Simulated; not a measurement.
# Na2WO4 (Fd-3m):H_O, thermodynamic levels from a 56-atom cell

Charge states of H_O in Na2WO4 (Fd-3m), set against the band edges. Model: a cell of 56 host atoms with 1 O taken out and 1 H put in.

Program: an electronic-structure code. Level of theory: place-levels on PBEsol runs: charge-transition levels and formation energies with image-charge correction and potential alignment at the atomic sites; PAW set soft_1. Results are calculated unless marked as measured.

## Step 1: Starting point

The cell holds 56 atoms: 16 Na, 8 W, 31 O and 1 H. Its edges and angles: a = 9.109 Å, b = 9.109 Å, c = 9.109 Å, α = 90.0°, β = 90.0°, γ = 90.0°. It derives from Na2WO4 (space group Fd-3m). Nearest the centre at fractional (0.387, 0.387, 0.387): H53 at 0.00 Å, W24 at 1.79 Å, Na9 at 2.39 Å, Na1 at 2.39 Å, Na5 at 2.39 Å, O42 at 2.92 Å, O47 at 2.92 Å, O52 at 2.92 Å.

Screening for the image-charge correction: ε∞ = 2.86, ε0 = 6.10, from a response run on this crystal (DFPT, PBEsol) at that run's own cell.

The cell's shortest repeat is 9.1 Å.

## Step 2: What was run first

Levels follow from differences of total energies between charge states, each relaxed by itself.

Random displacements of about 0.05 Å break the site symmetry at the start, so that the relaxation can reach a distorted minimum if there is one. Forces are taken at the zone centre alone. The cell holds 1 electron more than the neutral one, with a uniform background that keeps it neutral on the whole.

The sampling was tested on the host first: at the k-points planned (1x1x1 Gamma-centred) its energy lies 0.003 eV an atom from the dense-mesh value, under the bound of 0.02 eV set for this test; that bounds the host's error, not the defect's.

One state's input; the others differ in charge, spin, start and seed, and in occupations where the table says so.

Contents of qm1.relax_smeared/input.yaml:

```yaml
crystal:
  lattice:
    - [9.10882359, 0.0, 0.0]
    - [0.0, 9.10882359, 0.0]
    - [0.0, 0.0, 9.10882359]
  atoms:
    - { symbol: Na, position: [0.125, 0.375, 0.375] }
    - { symbol: Na, position: [0.125, 0.875, 0.875] }
[... 2 atom lines left out ...]
    - { symbol: Na, position: [0.375, 0.125, 0.375] }
[... 3 atom lines left out ...]
    - { symbol: Na, position: [0.375, 0.375, 0.125] }
[... 7 atom lines left out ...]
    - { symbol: W, position: [0.25, 0.25, 0.75] }
    - { symbol: W, position: [0.25, 0.75, 0.25] }
    - { symbol: W, position: [0.75, 0.25, 0.25] }
[... 4 atom lines left out ...]
    - { symbol: W, position: [0.5, 0.5, 0.5] }
    - { symbol: O, position: [0.36327612, 0.13672388, 0.63672388] }
    - { symbol: O, position: [0.36327612, 0.63672388, 0.13672388] }
[... 2 atom lines left out ...]
    - { symbol: O, position: [0.13672388, 0.36327612, 0.63672388] }
[... 1 atom line left out ...]
    - { symbol: O, position: [0.63672388, 0.36327612, 0.13672388] }
[... 2 atom lines left out ...]
    - { symbol: O, position: [0.13672388, 0.63672388, 0.36327612] }
    - { symbol: O, position: [0.63672388, 0.13672388, 0.36327612] }
[... 5 atom lines left out ...]
    - { symbol: O, position: [0.38672388, 0.11327612, 0.11327612] }
    - { symbol: O, position: [0.38672388, 0.61327612, 0.61327612] }
[... 2 atom lines left out ...]
    - { symbol: O, position: [0.11327612, 0.38672388, 0.11327612] }
[... 1 atom line left out ...]
    - { symbol: O, position: [0.61327612, 0.38672388, 0.61327612] }
[... 1 atom line left out ...]
    - { symbol: O, position: [0.11327612, 0.11327612, 0.38672388] }
[... 2 atom lines left out ...]
    - { symbol: O, position: [0.61327612, 0.61327612, 0.38672388] }
    - { symbol: H, position: [0.38672388, 0.38672388, 0.38672388] }
[... 2 atom lines left out ...]
    - { symbol: O, position: [0.88672388, 0.88672388, 0.38672388] }
  host:
    repeats: [1, 1, 1]
    atoms:
      - { symbol: Na, position: [0.125, 0.375, 0.375] }
      - { symbol: Na, position: [0.125, 0.875, 0.875] }
      # ... 54 more atoms of the perfect host
total_charge: -1
basis:
  ecutwfc: 420
  xc_grid: 2
hamiltonian:
  xc: pbesol
  pseudopotentials: { kind: paw, paw: { folder: soft_1 }, xc_functional: pbe }
kpoints:
  mp_grid: { grid: [1, 1, 1] }
scf:
  occupations: { method: fermi_dirac, width: 0.01 }
  max_iter: 60
output:
  forces: true
  charged_corrections:
    epsilon: 2.86
    static_epsilon: 6.1
    defect_position: [0.386724, 0.386724, 0.386724]
relax:
  f_tol: 0.01
  max_steps: 80
  random_displacement: { amplitude: 0.05, seed: 7064 }
checkpoint:
  write: "../qm1.relax_smeared.run"
  compress: false
  write_wavefunctions: true
  write_every: 100000
```

The run is started by

```
dft run input.yaml --threads 4 --pin off --max-ram 7536MiB --backend cpu --events-out ev --progress --plain --runs-dir out
```

The run of this state that the levels use, under PBEsol:

Contents of qm1.point/input.yaml:

```yaml
crystal:
  checkpoint: "../qm1.relax_smeared.run"
  host: checkpoint
total_charge: -1
basis:
  ecutwfc: 420
  xc_grid: 2
hamiltonian:
  xc: pbesol
  pseudopotentials: { kind: paw, paw: { folder: soft_1 }, xc_functional: pbe }
kpoints:
  mp_grid: { grid: [1, 1, 1] }
scf:
  occupations: { method: fermi_dirac, width: 0.01 }
  max_iter: 60
output:
  forces: true
  eigenvalues: true
  charged_corrections:
    epsilon: 2.86
    static_epsilon: 6.1
    defect_position: [0.386724, 0.386724, 0.386724]
  eigenstates: { localisation: true }
  populations: true
  band_densities: [{ bands: [v1, v1] }, { bands: [c1, c1] }]
  write_density: true
  write_potential: true
  volumetric_format: npy
checkpoint:
  read: "../qm1.relax_smeared.run"
  write: "../qm1.point.run"
  compress: false
  write_wavefunctions: false
  write_every: 100000
```

Relaxations under PBEsol at the zone centre alone; times on 4 threads of Arm Neoverse V1, shared host:

| charge | moment (μB) | occupations | outcome | steps | largest displacement against the far atoms (Å) | time |
| --- | --- | --- | --- | --- | --- | --- |
| −1 | 0 | fermi-dirac | converged | 15 | 1.75 | 71 s |
| +1 | 0 | fermi-dirac | converged | 8 | 0.19 | 36 s |

Single points under PBEsol at the zone centre alone; times on 4 threads of Arm Neoverse V1, shared host:

| charge | moment (μB) | occupations | outcome | time |
| --- | --- | --- | --- | --- |
| −1 | 0 | fermi-dirac | converged | 4.4 s |
| +1 | 0 | fermi-dirac | converged | 4.4 s |

Distances (Å) from H53 to the nearest atoms after relaxation with PBEsol:

| charge | moment (μB) | 1. | 2. | 3. | 4. | 5. | 6. |
| --- | --- | --- | --- | --- | --- | --- | --- |
| −1 | 0 | W 1.84 | W 2.02 | O 2.32 | O 2.32 | O 2.38 | O 2.38 |
| +1 | 0 | W 1.74 | Na 2.70 | Na 2.70 | Na 2.70 | O 2.81 | O 2.81 |

## Step 3: place-levels, PBEsol

A charged cell interacts with its images and the background, and its potential has another zero than the host's. place-levels removes the first by a point-charge model, screened by the static dielectric constant since the ions have relaxed around the charge, and the second by comparing potentials at atoms far from the defect.

The host is a run of the defect-free crystal in the same cutoffs, grids and k-points, so that basis and sampling errors cancel in part in the differences. Its band edges come from a run of the primitive cell that searches the zone for them. Chemical potentials are energies per atom of O (O2 molecule) and H (H2 molecule), run with the same functional and cutoff.

Contents of levels.point.yaml:

```yaml
host:
  run: host.point.run
  levels_from: { run: edges.point.run }
states: [qm1.point.run, qp1.point.run]
geometry_from:
  qm1.point.run: qm1.relax_smeared.run
  qp1.point.run: qp1.relax_smeared.run
  host.point.run: host.relax.run
chemical_potentials:
  O:
    energy: -558.291301
    dataset: <sha256 of the dataset>
  H:
    energy: -15.609228
    dataset: "<sha256 of the dataset>"
epsilon: 2.86
static_epsilon: 6.1
vertical:
  - { from: qm1.point.run, to: qm1.point_neutral.run }
  - { from: qp1.point.run, to: qp1.point_neutral.run }
```

The run is started by

```
dft place-levels levels.point.yaml -- --threads 4 --pin off --max-ram 7536MiB
```

Numbers of over 12 decimals in the logs are rounded to 6 here.

What it wrote:

```text
[... repeated set-up lines and file paths are left out, and long positions are rounded to six places ...]
(+1/-1) 3.935 eV above the valence edge, 1.042 eV under the conduction edge
formation energy of charge +1: +1.782 eV with the Fermi level at the valence edge
formation energy of charge -1: +9.653 eV with the Fermi level at the valence edge
vertical -1 to 0: no energy, since no alignment is typed
  the change from vertical[0].from (qm1.point.run) to vertical[0].to (qm1.point_neutral.run): by its potential at epsilon 2.86 it stands at 0.472 0.470 0.513, with an rms radius of about 2.3 Å (1.3 1.3 1.4 Å across the planes of the cell's vectors); [...]
vertical +1 to 0: no energy, since no alignment is typed
  the change from vertical[1].from (qp1.point.run) to vertical[1].to (qp1.point_neutral.run): by its potential at epsilon 2.86 it stands at 0.496 0.495 0.496, with an rms radius of about 2.3 Å (1.3 1.3 1.3 Å across the planes of the cell's vectors); [...]
  edges by pbesol of host.levels_from (edges.point.run), its mesh sampled to repeats of 32.20 Å (the valence edge -0.005 eV and the conduction edge -0.003 eV from those of the host's own run), gap 4.977 eV; the host is sampled to repeats of 9.11 Å
  the defect's cells are sampled to repeats of 9.11 Å, like sampling
  charge +1: -123121.2013 eV with its correction of +0.256 eV, at epsilon 6.1, aligned at sites: -0.1120 eV, mean over 29 atomic sites at or beyond 4.55 Å from the defect at [0.3867, 0.3867, 0.3867], with +0.000000 for the charge's moments and without [...]
  charge -1: -123104.7978 eV with its correction of +0.379 eV, at epsilon 6.1, aligned at sites: -0.0111 eV, mean over 29 atomic sites at or beyond 4.55 Å from the defect at [0.3867, 0.3867, 0.3867], with +0.000000 for the charge's moments and without [...]
  of states[1] (qp1.point.run): its only k-point is the zone centre, where a defect's energies can be off by tenths of an eV or more: see "From the zone centre to a mesh" in the quickstart
  of states[0] (qm1.point.run): its only k-point is the zone centre, where a defect's energies can be off by tenths of an eV or more: see "From the zone centre to a mesh" in the quickstart; [...]
  of vertical[0].from (qm1.point.run): its only k-point is the zone centre, where a defect's energies can be off by tenths of an eV or more: see "From the zone centre to a mesh" in the quickstart; [...]
  of vertical[0].to (qm1.point_neutral.run): its only k-point is the zone centre, where a defect's energies can be off by tenths of an eV or more: see "From the zone centre to a mesh" in the quickstart; [...]
  of vertical[1].from (qp1.point.run): its only k-point is the zone centre, where a defect's energies can be off by tenths of an eV or more: see "From the zone centre to a mesh" in the quickstart
  vertical[1].to (qp1.point_neutral.run): levels filled in part (TS 0.018 eV): its energy is of no whole electron's
  of vertical[1].to (qp1.point_neutral.run): its only k-point is the zone centre, where a defect's energies can be off by tenths of an eV or more: see "From the zone centre to a mesh" in the quickstart; stability_check_not_made
```

Elapsed: 0.31 s, on 4 threads of Arm Neoverse V1, shared host.

Levels between the charges placed, in eV above the valence top:

|  | gap (eV) | (+1/−1) |
| --- | --- | --- |
| PBEsol | 4.98 | 3.94 |

Corrections by state:

| charge | moment (μB) | image terms and alignment (eV) | band filling (eV) | ε used | over the lowest of its charge, as the program ranks them, band filling apart (eV) |
| --- | --- | --- | --- | --- | --- |
| +1 | 0.0 | 0.256 | - | 6.10 | 0.000 |
| −1 | 0.0 | 0.379 | - | 6.10 | 0.000 |

The charged structures listed were also run neutral, and place-levels reads from each pair, by the potential or the spins, how wide the charge is by which they differ; that can be the carrier of either run.

| charge | rms radius (Å) | spread where it is widest against the cell (Å) | wide from (Å) | reading |
| --- | --- | --- | --- | --- |
| +1 | 2.3 | 1.31 | 1.58 | narrow |
| −1 | 2.3 | 1.38 | 1.58 | narrow |

The neutral runs of these pairs need not share the spin of the lowest neutral state, and very wide values only mean spread over the cell.

From the program's caveats on the states, each cut to its opening words:

- charge +1, −1: its only k-point is the zone centre, where a defect's energies can be off by tenths of an eV or more
- charge −1: its alignment with the host at atomic sites is doubtful: the mean over the far sites moves by +0.1709 eV from their farther parts to their nearer, more than [...]
- charge −1: its displacements don't fall off away from the defect: farther atoms stand 0.053 Å off the host's places

Chemical potentials of the elements' reference phases, run alike. Formation energy by charge state (elemental references; gap 4.98 eV):

| charge | at valence top (eV) | at conduction bottom (eV) | correction included (eV) |
| --- | --- | --- | --- |
| +1 | 1.78 | 6.76 | 0.26 |
| −1 | 9.65 | 4.68 | 0.38 |

```json
{"Fermi level (eV)": "0.00", "lowest formation energy (eV)": "1.78"}
{"Fermi level (eV)": "0.45", "lowest formation energy (eV)": "2.23"}
{"Fermi level (eV)": "0.90", "lowest formation energy (eV)": "2.69"}
{"Fermi level (eV)": "1.36", "lowest formation energy (eV)": "3.14"}
{"Fermi level (eV)": "1.81", "lowest formation energy (eV)": "3.59"}
{"Fermi level (eV)": "2.26", "lowest formation energy (eV)": "4.04"}
{"Fermi level (eV)": "2.72", "lowest formation energy (eV)": "4.50"}
{"Fermi level (eV)": "3.17", "lowest formation energy (eV)": "4.95"}
{"Fermi level (eV)": "3.62", "lowest formation energy (eV)": "5.40"}
{"Fermi level (eV)": "4.07", "lowest formation energy (eV)": "5.58"}
{"Fermi level (eV)": "4.53", "lowest formation energy (eV)": "5.13"}
{"Fermi level (eV)": "4.98", "lowest formation energy (eV)": "4.68"}
```

## Step 4: What came out

```
gap of the host                                                             : 4.98 eV (PBEsol)
level (plus 1/minus 1)                                                      : 3.94 eV above the valence top
lowest of the charges placed, just above the valence top (0.02 eV)          : +1
lowest of the charges placed, just below the conduction bottom (0.02 eV)    : −1
lowest formation energy at mid-gap of the charges run, elemental references : 4.27 eV
```

Of the charges placed (−1 and +1), the lowest changes at 3.94 eV (+1/−1) above the valence top, in a gap of 4.98 eV. Charge 0 is missing from the list. Charges above +1 and below −1 were not placed, so these runs say nothing of levels that involve them. States placed: +1 at 0 μB; −1 at 0 μB. Other spin states or structures, where not listed, weren't placed. At charge −1 the atom put in ends up to 1.7 Å from its starting place, so the name tells the start alone and the levels can join different sites. H is taken at its element; compounds, which aren't counted here, bound the chemical potentials and would shift these formation energies. The program doubts the alignment of potentials for at least one state, a sign that the cell is small. Keep in mind: sampling at the zone centre alone can move energies of charged and open-shell states by tenths of an eV or more in cells of this size; PBEsol makes the gap too small and tends to spread out bound carriers; where a gas molecule sets a chemical potential or the host's formation energy, its binding is uncorrected; spin–orbit coupling, which can matter with heavy atoms, is left out.

[Logs are printed without paths, hosts, clocks, repeated set-up lines and the standing remarks that a program may print on its own settings, such as how far it seeks lower states.]

[Hosts, paths, dates, database ids (printed as entryN), source tags and the programs' standing remarks are cut or masked in the printed files.]

[Where a table of states has a column of steps, it counts the stored structures, which are thinned; the runs took as many ionic steps or more.]

[A defect's name tells the site on which it was built; relaxed atoms can leave that site.]

[For some hosts the program warned that the k-mesh of the response run may be too coarse for force constants and the static dielectric constant; such warnings are not shown here.]
